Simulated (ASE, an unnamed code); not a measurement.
# SnP3(010) slab with F (97 atoms): cheaper and dearer calculations compared, part 2 of 2

One fixed geometry of SnP3(010) slab with F (97 atoms) is solved on a ladder of settings. A setting counts as converged where the r.m.s. difference of forces stays under 1 % of the r.m.s. force.

unnamed code; Kohn-Sham DFT, PBE+D3(BJ), PAW (set soft_2), plane waves.

The cell: 24 Sn, 72 P and 1 F. The Brillouin zone is sampled at Γ only, in a cell whose shortest periodic width is 11 Å.

So far. Step 6 (Functional RPBE+D3(BJ)): Forces differ from the reference by 266 meV/Å r.m.s., 43 % of their size. The program warns that the dispersion model switches parameters near this geometry, so part of the change in forces and pressure may be an artefact. Step 7 (Another setting: magnetization.spin_polarized = true …): Forces differ from the reference by 30 meV/Å r.m.s., 4.9 % of their size; the energy by -0.73 meV/atom.

**9. What the reference run shows**

The comparisons rest on this run, so its electronic structure is set out here.

Length of the force by element:

```csv
element,coordination,atoms,mean length of the force (eV/Å),spread,least,most
F,all,1,5.67,0,5.67,5.67
P,all,72,0.779,0.513,0.190,3.19
Sn,all,24,0.690,0.437,0.158,1.79
```

Löwdin charges by element (they lack the spilled electrons, 0.060 e an atom on average):

```csv
element,coordination,atoms,mean charge (e),spread,least,most
F,all,1,-0.409,0,-0.409,-0.409
P,all,72,-0.0243,0.0791,-0.239,0.343
Sn,all,24,0.333,0.0355,0.275,0.421
```

By region:

```csv
region,atoms,mean length of the force (eV/Å)
slab,96,0.757
F adsorbates,1,5.67
```

States in the cell by windows of 0.5 eV, zero at the Fermi level; the larger projections on atomic orbitals stand beside the total:

```csv
from (eV),to (eV),total,P p,Sn p,P s,Sn s
-10,-9.5,15.9,4.3,0.8,8.4,2.1
-9.5,-9,19.6,5.4,0.9,11.0,1.9
-9,-8.5,12.3,3.5,0.5,5.4,2.2
-8.5,-8,13.8,3.7,0.8,5.9,2.9
-8,-7.5,8.9,2.8,0.4,2.4,2.3
-7.5,-7,13.3,4.8,0.9,3.0,3.9
-7,-6.5,16.2,5.3,0.9,3.7,5.8
-6.5,-6,6.3,2.1,0.5,1.7,1.7
-6,-5.5,10.6,6.5,1.5,1.8,0.7
-5.5,-5,21.1,14.3,2.8,2.5,1.2
-5,-4.5,25.6,19.3,2.5,1.7,1.6
-4.5,-4,28.0,21.1,3.6,1.6,1.2
-4,-3.5,22.4,16.1,3.3,1.5,0.9
-3.5,-3,24.9,18.1,3.4,1.9,1.0
-3,-2.5,23.4,17.6,2.6,1.9,0.7
-2.5,-2,27.4,20.1,3.8,2.1,0.7
-2,-1.5,30.2,21.8,5.2,1.9,0.6
-1.5,-1,25.3,17.6,4.2,1.7,1.0
-1,-0.5,19.1,13.4,2.9,1.2,1.0
-0.5,0,18.8,12.8,2.8,1.0,1.4
0,0.5,18.2,10.4,4.1,1.3,1.6
0.5,1,13.1,5.3,4.8,1.5,0.7
1,1.5,14.6,6.0,5.0,1.9,0.5
1.5,2,20.5,9.9,4.6,2.3,0.9
2,2.5,34.8,17.9,7.1,2.8,1.5
2.5,3,33.2,17.1,7.6,2.7,0.6
```

Between -26 and -10 eV lie 320 more states.

The levels nearest the highest filled one (over half full), pooled over k-points and spins:

```csv
level less the highest filled one (eV),occupation
-0.290,2
-0.257,2
-0.195,2
-0.167,2
-0.0979,2
0,1.83
0.0498,0.98
0.0958,0.184
0.157,0.002
0.185,0
0.189,0
0.237,0
```

Planar average of the electrostatic potential energy along the normal, with the Fermi level as zero, after a running mean with a triangular window 4 Å wide at its base:

```csv
height (Å),potential energy (eV)
0.0,4.70
0.7,4.66
1.6,4.61
2.4,4.57
3.3,4.51
4.0,4.47
4.9,4.37
5.7,4.09
6.6,3.08
7.3,1.25
8.2,-1.62
8.9,-3.52
9.7,-4.38
10.6,-4.63
11.3,-4.68
12.2,-4.72
13.0,-4.70
13.9,-4.66
14.6,-4.65
15.5,-4.66
16.2,-4.63
17.1,-4.55
17.9,-4.49
18.8,-4.01
19.5,-2.84
20.3,-0.63
21.2,2.40
21.9,4.15
22.8,4.90
23.5,4.98
24.4,4.95
25.2,4.90
26.1,4.85
26.8,4.81
27.7,4.76
28.5,4.71
```

Valence density in the ca plane at fractional y = 0.722, with atoms of P and Sn and F within 0.2 Å of it. It is the smooth field of the valence electrons, not physical close to the nuclei.

Ten steps, logarithmic in the rise over the least value, from '0' (0.00 × 1e0 e/Å³) to '9' (9.08 × 1e0 e/Å³), each cell a mean:
```
00000000000012478863210011111112343343211122
00000000000001234432211233332111233333223344
00000000000000011222223443442100011222334432
00000000000000011223233432343110112222223444
00000000000001233443222334432212345532211233
00000000000001344344321122333223589963110011
00000000000001344344321122333223589863110111
00000000000000123333322344443212244432212233
00000000000000011223333432343110112223333444
00000000000000011223223444442100112233334433
00000000000001234543211223322111233443222344
00000000000012479974210011111112343344211122
00000000000012479974211111121112343344211223
00000000000001234443222233332111223443323344
00000000000000012233333443443100012233334432
00000000000000011233333432343111112222223444
00000000000001133443322334433212345432111223
00000000000001344344321122332223589853100011
00000000000001344344321122332223589853110112
00000000000000123333322344432211244432212233
00000000000000011223333432343110112223233443
00000000000000112222223444442100112233333432
00000000000001345543211223322111233443222344
00000000000012589974210011111112343343211122
```
Columns run along c (16.0 Å, from fractional 0.07 to 0.63 of the cell), rows up along a (14.8 Å). Atoms in or near the plane, at fractional coordinates: P at (0.39, 0.13), P at (0.29, 0.25), P at (0.39, 0.36), P at (0.61, 0.39), P at (0.51, 0.50), P at (0.61, 0.11), Sn at (0.28, 0.00), P at (0.39, 0.63), P at (0.29, 0.75), P at (0.39, 0.86), Sn at (0.50, 0.75), P at (0.61, 0.88), P at (0.51, 0.00), P at (0.61, 0.61).

Electrostatic potential energy in the ca plane at fractional y = 0.722, with atoms of P and Sn and F within 0.2 Å of it. With pseudopotentials it is smooth inside the atoms' cores, unlike the true potential.

Ten even steps from '0' (-50 eV) to '9' (6 eV), each cell a mean:
```
99999999999999999997688668999999999998300279
99999999999999999999877789999888899999877889
99999999999999999999999999986211589999999888
99999999999999999999999988885000389999999989
99999999999999999999876689998645789987666789
99999999999999999999610048999998888876899679
99999999999999999999620158999988888886898679
99999999999999999999987789997545789998767789
99999999999999999999999988885000489999999888
99999999999999999999999988986312689999999888
99999999999999999998766789999888999999866789
99999999999999999997699768999999989998300168
99999999999999999997689768999999989998400268
99999999999999999998766789999878899999877789
99999999999999999999999888886201589999999888
99999999999999999999999988885000389999999889
99999999999999999999876689998655789987666789
99999999999999999999610038999998888876898679
99999999999999999999620148999998889986898679
99999999999999999999987789998545789998767889
99999999999999999999999988885000489999999888
99999999999999999999998889987312689999999888
99999999999999999998666679999888999999766789
99999999999999999986799768999999999997200179
```
Columns run along c (16.0 Å, from fractional 0.00 to 0.56 of the cell; values clipped at the 3rd and 97th percentile), rows up along a (14.8 Å). Atoms in or near the plane, at fractional coordinates: P at (0.39, 0.13), P at (0.29, 0.25), P at (0.39, 0.36), P at (0.51, 0.50), Sn at (0.28, 0.00), P at (0.39, 0.63), P at (0.29, 0.75), P at (0.39, 0.86), Sn at (0.50, 0.75), P at (0.51, 0.00).

Mean Löwdin charges: F -0.41, P -0.02, Sn +0.33 e (they miss 0.83 % of the electrons, so they add up to more than the cell's charge). Charges this small depend on the projection, at times even in sign. Within 0.4 eV of the Fermi level the largest share is P p (65 % of the projected weight). The potential slopes across the vacuum by 0.058 eV/Å: the slab bears a dipole, and with periodic images along the normal there is no flat vacuum level to read.

**10. Distances and neighbours**

Bonds and neighbours are counted at the geometry of the runs.

Normalised to the volume that the atoms fill. g(r), total and by pair (bins of 0.2 Å):

```csv
r (Å),total,P-P,P-Sn,P-F,Sn-Sn,Sn-F,F-F
1.60,0.07,0.00,0.00,4.75,0.00,0.00,0.00
1.80,0.00,0.00,0.00,0.00,0.00,0.00,0.00
2.00,0.04,0.08,0.00,0.00,0.00,0.00,0.00
2.20,2.62,4.68,0.00,2.65,0.00,0.00,0.00
2.40,0.07,0.06,0.00,0.00,0.00,6.70,0.00
2.60,1.30,0.00,3.44,1.97,0.00,0.00,0.00
2.80,1.07,0.00,2.91,0.00,0.00,0.00,0.00
3.00,0.84,0.00,2.28,0.00,0.00,0.00,0.00
3.20,0.11,0.20,0.00,0.00,0.00,0.00,0.00
3.40,1.98,3.58,0.00,0.00,0.00,0.00,0.00
3.60,0.81,0.03,2.11,0.95,0.00,0.00,0.00
3.80,1.81,0.05,4.73,1.74,0.00,2.58,0.00
4.00,1.56,2.80,0.00,0.81,0.00,0.00,0.00
4.20,0.93,1.65,0.00,1.42,0.00,0.00,0.00
4.40,0.69,0.07,1.63,0.66,0.47,2.02,0.00
4.60,1.24,1.42,0.03,0.57,6.96,1.84,0.00
4.80,0.54,0.86,0.00,1.08,0.84,0.00,0.00
5.00,0.06,0.00,0.00,1.50,0.61,0.00,0.00
5.20,0.23,0.28,0.00,1.42,0.83,1.38,0.00
5.40,0.54,0.67,0.00,0.00,2.86,0.00,0.00
5.60,1.56,1.31,1.54,0.41,4.20,1.21,0.00
5.80,0.98,1.62,0.22,0.38,0.00,0.00,0.00
6.00,1.42,1.91,0.96,1.02,0.00,0.00,0.00
6.20,1.05,0.09,2.71,0.64,0.00,0.00,0.00
6.40,0.87,1.54,0.04,0.62,0.00,0.00,0.00
6.60,1.13,0.20,2.73,0.58,0.00,1.73,0.00
6.80,0.99,0.72,1.60,0.27,0.00,0.00,0.00
7.00,0.54,0.84,0.16,0.77,0.00,1.54,0.00
```

A closer look about F97, which bears the longest force: 10 atoms, nearest first, numbered in the order of the input, with positions taken from that point.

```csv
atom,x,y,z,distance (Å),Löwdin charge (e),Fx,Fy,Fz (eV/Å)
F97,0.00,0.00,0.00,0.00,-0.41,0.81,1.73,5.34
P33,0.00,0.00,-1.64,1.64,0.34,-0.44,-0.69,-3.08
P96,-1.70,-1.17,-0.72,2.19,0.06,-1.72,-0.73,-1.87
Sn28,1.92,-1.31,-0.54,2.39,0.42,1.13,-1.23,-0.64
P40,-0.01,2.45,0.66,2.54,-0.07,-0.46,1.82,-0.60
P37,0.26,-3.57,0.41,3.61,0.01,0.09,0.58,0.59
P46,-0.01,-1.08,-3.64,3.79,-0.06,-0.10,-0.28,-0.68
Sn74,-1.73,2.10,-2.66,3.80,0.33,0.15,0.21,0.31
P79,-3.42,0.03,-1.70,3.82,0.01,0.43,-0.64,0.57
P92,-1.73,3.49,-0.35,3.91,0.07,0.39,-1.24,0.81
```

**11. Outcome**

```json
{"free energy per atom": "-2059.9247 eV/atom", "r.m.s. force component": "0.6172 eV/Å", "wall time of the 6 DFT runs": "13 min"}
```

What this shows: No finished run tests a higher cutoff or a denser k-mesh on its own, so convergence there is open, and in a cell without a clear gap sampling can be the largest error. Of the numerical variants, cutoff 300 eV (0.96 %) stays within 1 % of the reference. Functional BLYP+D3(BJ) (17 %) and functional RPBE+D3(BJ) (43 %) is in doubt, since the dispersion model switches parameters near this geometry. The change to spin polarised moves the forces by 30 meV/Å r.m.s. (4.9 %). Left aside here: functional BLYP+D3(BJ) (102 meV/Å), functional RPBE+D3(BJ) (266 meV/Å) and magnetization.spin_polarized = true and starting moments = "other" (30 meV/Å).

In the run with spin polarised: the cell holds a total moment of 1.15 μB. In the reference run: 3 levels are partly filled, by over 2 % (at Γ alone): at this level the cell shows no clear gap. Levels of broken or missing bonds inside a gap of the host would look the same.

Caveats: The geometry was built by rule, was displaced at random and isn't relaxed at this level: its force components are 0.62 eV/Å r.m.s. The slab bears a dipole and has periodic images along its normal, so a spurious field crosses the vacuum. The published positions, changed by the recipe (random displacements or longer bonds to H), lie far from the minimum at this level of theory.

Wall times in the study that this comes from, which may hold more runs than are used here (Sn24P72F, 97 atoms), on shared hosts:

| program | run | level | k-mesh | cutoff | hardware | runs | wall time |
| --- | --- | --- | --- | --- | --- | --- | --- |
| ASE | building the cell | – | – | – | 1 thread of Intel Xeon at 2.80GHz (Skylake/Cascade Lake) | 1 | 0.83 s |
| unnamed code | SCF and DOS | PBE+D3(BJ) | 1×1×1 | 420 eV | 8 threads of Intel Xeon Platinum 8488C (Sapphire Rapids) | 1 | 31 s |
| unnamed code | SCF and DOS (altered settings) | PBE+D3(BJ) | 1×1×1 | 300 eV | 8 threads of Intel Xeon Platinum 8488C (Sapphire Rapids) | 1 | 16 s |
| unnamed code | SCF and DOS | PBE+D3(BJ), spin-polarised | 1×1×1 | 420 eV | 8 threads of Intel Xeon Platinum 8488C (Sapphire Rapids) | 2 | 2.2 to 9 min each |
| unnamed code | SCF and DOS | BLYP+D3(BJ) | 1×1×1 | 420 eV | 8 threads of Intel Xeon Platinum 8488C (Sapphire Rapids) | 1 | 28 s |
| unnamed code | SCF and DOS | RPBE+D3(BJ) | 1×1×1 | 420 eV | 8 threads of Intel Xeon Platinum 8488C (Sapphire Rapids) | 1 | 26 s |

[Logs are printed without paths, hosts, clocks, repeated set-up lines and the standing remarks that a program may print on its own settings, such as how far it seeks lower states.]

[Hosts, paths, dates, database ids (printed as entryN), source tags and the programs' standing remarks are cut or masked in the printed files.]
